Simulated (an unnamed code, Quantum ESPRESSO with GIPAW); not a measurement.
**43Ca and 19F NMR of CaF2, calculated**

Wanted: NMR shieldings and quadrupolar couplings for each site of CaF2.

Method: DFT, PBEsol, plane-wave PAW (pslibrary 1.0.0 recipes), scalar-relativistic, GIPAW; a patched development version of the program, in Quantum ESPRESSO with GIPAW 8.0dev (patched build).

### Step 1. Starting point

Symmetry: Pmc2_1, No. 26, orthorhombic system. Conventional cell: a = 3.533 Å, b = 4.167 Å, c = 5.978 Å, α = 90.00°, β = 90.00°, γ = 90.00°. Ca has 7 F at 2.22 to 2.43 Å nearest. F has 4 Ca at 2.41 to 2.43 Å nearest. F has 3 Ca at 2.22 to 2.31 Å nearest. Farther neighbours and most contacts between anions are not listed.

Coordinates:

```cif
data_structure
_symmetry_space_group_name_H-M 'P 1'
_symmetry_Int_Tables_number 1
_cell_length_a 3.5325
_cell_length_b 4.1674
_cell_length_c 5.9778
_cell_angle_alpha 90.000
_cell_angle_beta 90.000
_cell_angle_gamma 90.000
_cell_volume 88.00
loop_
_atom_site_label
_atom_site_type_symbol
_atom_site_fract_x
_atom_site_fract_y
_atom_site_fract_z
_atom_site_occupancy
Ca1 Ca 0.00000 0.85624 0.20264 1
Ca2 Ca 0.00000 0.14376 0.70264 1
F3 F 0.50000 0.91824 0.47853 1
F4 F 0.00000 0.36839 0.35183 1
F5 F 0.00000 0.63161 0.85183 1
F6 F 0.50000 0.08176 0.97853 1
```

The cell is a computed entry of the Materials Project; it need not be the form that is stable at ambient conditions.

This structure had its atoms relaxed beforehand (DFT, PBEsol, plane-wave PAW (pslibrary 1.0.0 recipes), Quantum ESPRESSO with GIPAW), starting from the database entry, since shieldings follow bond lengths closely.

### Step 2. Self-consistent run

First the ground state. The response equations take the occupied wavefunctions as exact, so conv_thr is set much tighter than for an energy. No empty states are asked for: the response is solved without them. The mesh has a spacing of 0.38 Å⁻¹ at most. The PAW files were made with ld1.x from the pslibrary 1.0.0 recipes, with GIPAW reconstruction switched on (the recipe of F slightly mended, as the packaged one fails to give a sound file).

scf.in

```
&control
  calculation = 'scf'
  prefix = 'x'
  outdir = './tmp/'
  pseudo_dir = './'
/
&system
  ibrav = 0
  nat = 6
  ntyp = 2
  ecutwfc = 55
  ecutrho = 330
  nbnd = 24
/
&electrons
  conv_thr = 1.0d-10
  mixing_beta = 0.7
  electron_maxstep = 100
/
ATOMIC_SPECIES
  Ca 40.078 Ca.pbesol-spn-kjpaw_psl.1.0.0-gipaw.UPF
  F 18.998 F.pbesol-n-kjpaw_psl.1.0.0-gipaw.UPF
CELL_PARAMETERS angstrom
  3.53250200 0.00000000 0.00000000
  0.00000000 4.16743900 0.00000000
  0.00000000 0.00000000 5.97777800
ATOMIC_POSITIONS crystal
  Ca -0.00000000 0.85624339 0.20264066
  Ca 0.00000000 0.14375661 0.70264066
  F 0.50000000 0.91823514 0.47852827
  F 0.00000000 0.36838894 0.35183106
  F -0.00000000 0.63161106 0.85183106
  F 0.50000000 0.08176486 0.97852827
K_POINTS automatic
  5 4 3 1 1 1
```

On the command line:

```
mpirun -np 4 pw.x -nk 4 -in scf.in > scf.out
```

Output:

```text
using ibrav=0 with symmetry is DISCOURAGED, use correct ibrav instead

     bravais-lattice index     =            0
     lattice parameter (alat)  =       6.6755  a.u.
     unit-cell volume          =     593.8654 (a.u.)^3
     number of atoms/cell      =            6
     number of atomic types    =            2
     number of electrons       =        48.00
     number of Kohn-Sham states=           24
     kinetic-energy cutoff     =      55.0000  Ry
     charge density cutoff     =     330.0000  Ry
     scf convergence threshold =      1.0E-10
     mixing beta               =       0.7000
     number of iterations used =            8  plain     mixing
     Exchange-correlation= SLA-PW-PSX-PSC
                           (   1   4  10   8   0   0   0)
[...]
Ca               10.00    40.07800     Ca( 1.00)
     F                 7.00    18.99800     F ( 1.00)

      4 Sym. Ops. (no inversion) found ( 2 have fractional translation)
[...]
number of k points=    12
[...]
Dense  grid:    60107 G-vectors     FFT dimensions: (  40,  45,  72)

     Smooth grid:    32779 G-vectors     FFT dimensions: (  32,  40,  54)

     Check: negative core charge=   -0.000003

     Initial potential from superposition of free atoms

     starting charge      47.9908, renormalised to      48.0000
     Starting wfcs are   32 randomized atomic wfcs

     Self-consistent Calculation

     iteration #  1     ecut=    55.00 Ry     beta= 0.70
     Davidson diagonalization with overlap
     ethr =  1.00E-02,  avg # of iterations =  1.1

     total energy              =    -499.06272993 Ry
     estimated scf accuracy    <       0.88688870 Ry

     iteration #  2     ecut=    55.00 Ry     beta= 0.70
     Davidson diagonalization with overlap
     ethr =  1.85E-03,  avg # of iterations =  6.6

     total energy              =    -499.43151393 Ry
     estimated scf accuracy    <       1.22662187 Ry

     iteration #  3     ecut=    55.00 Ry     beta= 0.70
     Davidson diagonalization with overlap
     ethr =  1.85E-03,  avg # of iterations =  2.3

     total energy              =    -499.55280994 Ry
     estimated scf accuracy    <       0.09031755 Ry

[...]
total energy              =    -499.66275814 Ry
[...]
iteration # 17     ecut=    55.00 Ry     beta= 0.70
     Davidson diagonalization with overlap
     ethr =  3.44E-12,  avg # of iterations =  6.4

     total energy              =    -499.66275814 Ry
     estimated scf accuracy    <          7.3E-10 Ry

     iteration # 18     ecut=    55.00 Ry     beta= 0.70
     Davidson diagonalization with overlap
     ethr =  1.51E-12,  avg # of iterations =  2.0

     End of self-consistent calculation
     [one-electron energies left out]

!    total energy              =    -499.66275814 Ry
     total all-electron energy =     -3515.988116 Ry
     estimated scf accuracy    <          9.9E-11 Ry

     The total energy is the sum of the following terms:
     one-electron contribution =    -145.01374890 Ry
     hartree contribution      =      97.93880949 Ry
     xc contribution           =     -62.08288512 Ry
     ewald contribution        =    -230.86064601 Ry
     one-center paw contrib.   =    -159.64428760 Ry

     convergence has been achieved in  18 iterations
[...]
JOB DONE.
```

Elapsed: 22 s, on 4 MPI ranks of Arm Neoverse V1, shared host; peak memory 0.61 GiB; 89 s of CPU time.

It converged in 18 cycles to an estimated accuracy of 1e-10 Ry, on 12 irreducible k-points.

### Step 3. Shieldings

The job finds the current that a weak uniform field induces (applied as a long wave, q_gipaw) and the field that this current makes at each nucleus. On atoms with p or d valence electrons much of the paramagnetic part arises close to the nucleus, where the PAW partial waves rebuild the true states. pawproj makes the reconstruction use the PAW data sets' own projectors.

nmr.in

```
&inputgipaw
  job = 'nmr'
  prefix = 'x'
  tmp_dir = './tmp/'
  restart_mode = 'from_scratch'
  verbosity = 'low'
  q_gipaw = 0.01
  spline_ps = .true.
  conv_threshold = 1.0d-11
  use_nmr_macroscopic_shape = .false.
  pawproj(1) = .true.
  pawproj(2) = .true.
/
```

On the command line:

```
mpirun -np 4 gipaw.x -in nmr.in > nmr.out
```

Output:

```text
[banner, memory and clock lines left out]
[a note of our patched build left out]

     Parallelizing q-star over 1 images

     IMPORTANT: XC functional enforced from input :
     Exchange-correlation= PBESOL
                           (   1   4  10   8   0   0   0)
     Any further DFT definition will be discarded
     Please, verify this is what you really want

     Check: negative core charge=   -0.000003
[...]
projs nearly linearly dependent: l=0  n1,n2= 1, 2  s=  0.99168239
[...]
alpha_pv=     73.0762 eV

     spline_ps is .false., expect some extrapolation errors

     q-space interpolation up to    66.00 Rydberg

     GIPAW job: nmr
     NMR macroscopic correction: no
[...]
Computing the magnetic susceptibility     isolve=0    ethr=  0.1000E-10
     Starting from scratch
     k-point #    1 of    12      pool #  1    cpu time:       0.9
[...]
End of magnetic susceptibility calculation

     f-sum rule (1st term):
           -43.5933          0.0000          0.0000
             0.0000        -43.5642          0.0000
             0.0000          0.0000        -43.5848

     f-sum rule (2nd term):
            -2.0067          0.0000          0.0000
             0.0000         -2.0360          0.0000
             0.0000          0.0000         -2.0153

     f-sum rule (should be   -45.5915):
           -45.6000          0.0000          0.0000
             0.0000        -45.6002          0.0000
             0.0000          0.0000        -45.6000

[... susceptibilities left out ...]
     Contributions to the NMR chemical shifts: -------------------------------

     Macroscopic shape contribution in ppm:                    0.00
             0.0000          0.0000          0.0000
             0.0000          0.0000          0.0000
             0.0000          0.0000          0.0000

     Core contribution in ppm:

     Atom  1  Ca  pos: (  0.000000  1.010146  0.342913)  core sigma:        1264.01
     Atom  2  Ca  pos: (  0.000000  0.169596  1.189024)  core sigma:        1264.01
     Atom  3  F   pos: (  0.500000  1.083280  0.809776)  core sigma:         305.83
     Atom  4  F   pos: (  0.000000  0.434604  0.595376)  core sigma:         305.83
     Atom  5  F   pos: (  0.000000  0.745138  1.441487)  core sigma:         305.83
     Atom  6  F   pos: (  0.500000  0.096461  1.655887)  core sigma:         305.83

     Bare contribution in ppm:

     Atom  1  Ca  pos: (  0.000000  1.010146  0.342913)  bare sigma:         103.01
[...]
Atom  2  Ca  pos: (  0.000000  0.169596  1.189024)  bare sigma:         103.01
[...]
Atom  3  F   pos: (  0.500000  1.083280  0.809776)  bare sigma:          73.35
[...]
Atom  4  F   pos: (  0.000000  0.434604  0.595376)  bare sigma:          65.95
[...]
Atom  5  F   pos: (  0.000000  0.745138  1.441487)  bare sigma:          65.95
[...]
Atom  6  F   pos: (  0.500000  0.096461  1.655887)  bare sigma:          73.35
[...]
Diamagnetic contribution in ppm:

     Atom  1  Ca  pos: (  0.000000  1.010146  0.342913)  dia sigma:          -3.46
[...]
Atom  2  Ca  pos: (  0.000000  0.169596  1.189024)  dia sigma:          -3.46
[...]
Atom  3  F   pos: (  0.500000  1.083280  0.809776)  dia sigma:          43.05
[...]
Atom  4  F   pos: (  0.000000  0.434604  0.595376)  dia sigma:          43.16
[...]
Atom  5  F   pos: (  0.000000  0.745138  1.441487)  dia sigma:          43.16
[...]
Atom  6  F   pos: (  0.500000  0.096461  1.655887)  dia sigma:          43.05
[...]
Paramagnetic contribution in ppm:

     Atom  1  Ca  pos: (  0.000000  1.010146  0.342913)  para sigma:        -514.19
[...]
Atom  2  Ca  pos: (  0.000000  0.169596  1.189024)  para sigma:        -514.19
[...]
Atom  3  F   pos: (  0.500000  1.083280  0.809776)  para sigma:         102.16
[...]
Atom  4  F   pos: (  0.000000  0.434604  0.595376)  para sigma:          68.43
[...]
Atom  5  F   pos: (  0.000000  0.745138  1.441487)  para sigma:          68.43
[...]
Atom  6  F   pos: (  0.500000  0.096461  1.655887)  para sigma:         102.16
[...]
Paramagnetic US occ-occ contribution in ppm:

     Atom  1  Ca  pos: (  0.000000  1.010146  0.342913)  para_oo sigma:          -3.30
[...]
Atom  2  Ca  pos: (  0.000000  0.169596  1.189024)  para_oo sigma:          -3.30
[...]
Atom  3  F   pos: (  0.500000  1.083280  0.809776)  para_oo sigma:           1.02
[...]
Atom  4  F   pos: (  0.000000  0.434604  0.595376)  para_oo sigma:           1.34
[...]
Atom  5  F   pos: (  0.000000  0.745138  1.441487)  para_oo sigma:           1.34
[...]
Atom  6  F   pos: (  0.500000  0.096461  1.655887)  para_oo sigma:           1.02
[...]
Paramagnetic US L_R Q_R contribution in ppm:

     Atom  1  Ca  pos: (  0.000000  1.010146  0.342913)  para_lq sigma:         260.97
[...]
Atom  2  Ca  pos: (  0.000000  0.169596  1.189024)  para_lq sigma:         260.97
[...]
Atom  3  F   pos: (  0.500000  1.083280  0.809776)  para_lq sigma:        -319.79
[...]
Atom  4  F   pos: (  0.000000  0.434604  0.595376)  para_lq sigma:        -318.69
[...]
Atom  5  F   pos: (  0.000000  0.745138  1.441487)  para_lq sigma:        -318.69
[...]
Atom  6  F   pos: (  0.500000  0.096461  1.655887)  para_lq sigma:        -319.79
[...]
Total NMR chemical shifts in ppm: ---------------------------------------
     (adopting the Simpson convention for anisotropy and asymmetry)-----------

     Atom  1  Ca  pos: (  0.000000  1.010146  0.342913)  Total sigma:        1107.05
          1076.4985          0.0000          0.0000
             0.0000       1119.8298         -7.2854
            -0.0000         -8.4475       1124.8233

     Ca      1    anisotropy:    -45.83    eta:    0.5403
[...]
Atom  2  Ca  pos: (  0.000000  0.169596  1.189024)  Total sigma:        1107.05
[... its tensor is left out ...]
     Atom  3  F   pos: (  0.500000  1.083280  0.809776)  Total sigma:         205.61
           276.3702         -0.0000          0.0000
             0.0000        133.2877         55.2332
            -0.0000         52.5058        207.1813

     F       3    anisotropy:   -151.05    eta:    0.4053
[...]
Atom  4  F   pos: (  0.000000  0.434604  0.595376)  Total sigma:         166.01
            76.4069         -0.0000         -0.0000
             0.0000        264.8110        -64.0492
            -0.0000        -60.6878        156.8168

     F       4    anisotropy:    190.95    eta:    0.4078
[...]
Atom  5  F   pos: (  0.000000  0.745138  1.441487)  Total sigma:         166.01
[... its tensor is left out ...]
     Atom  6  F   pos: (  0.500000  0.096461  1.655887)  Total sigma:         205.61
[... its tensor is left out ...]
```

Elapsed: 2.4 min, on 4 MPI ranks; peak memory 0.36 GiB; 9.5 min of CPU time.

The f-sum rule is met to 0.0087 of 45.6 (0.02 %). Converged shieldings require that this miss be small, but a small miss does not prove them.

From the symmetric part of each tensor, with principal values σ11 ≤ σ22 ≤ σ33: σ_iso is their mean, the span is σ33 − σ11 and the skew 3(σ_iso − σ22)/span. (gipaw.x prints an anisotropy in another convention.)

| site | atom no. | atoms in cell | σ_iso (ppm) | span (ppm) | skew |
| --- | --- | --- | --- | --- | --- |
| Ca | 1 | 2 | 1107 | 54 | -0.39 |
| F(1) | 3 | 2 | 205.6 | 171.5 | -0.52 |
| F(2) | 4 | 2 | 166.0 | 216.9 | 0.52 |

The macroscopic shape term is switched off. For a spherical sample the valence susceptibility of this run would add about 7 ppm to every site, a rough estimate, since the susceptibility converges slowly and lacks part of the PAW terms. Differences within the crystal don't depend on it, but shieldings of different compounds can't be compared to better than a few ppm without it.

In this run the largest span is that of F(2) (site symmetry m), with principal values 76.4, 128.3 and 293.3 ppm.

How the isotropic values are made up (ppm). The core part is that of the free atom's core; bare is the current of the smooth valence states; the last two are what the PAW spheres add to the diamagnetic and the paramagnetic current:

| site | core | bare | reconstruction, dia | reconstruction, para |
| --- | --- | --- | --- | --- |
| Ca | 1264.0 | 103.0 | -3.5 | -256.5 |
| F(1) | 305.8 | 73.3 | 43.0 | -216.6 |
| F(2) | 305.8 | 65.9 | 43.2 | -248.9 |

(Part 1 of 2 ends here.)

[Banner, clock, file and message-heading lines were taken out of the pw.x and gipaw.x logs.]

[Logs are printed without paths, hosts, clocks, repeated set-up lines and the standing remarks that a program may print on its own settings, such as how far it seeks lower states.]

[Hosts, paths, dates, database ids (printed as entryN), source tags and the programs' standing remarks are cut or masked in the printed files.]

[Where no reference line passes its bar on scatter, no shift is given, so a measured shift of this compound may stand uncompared.]
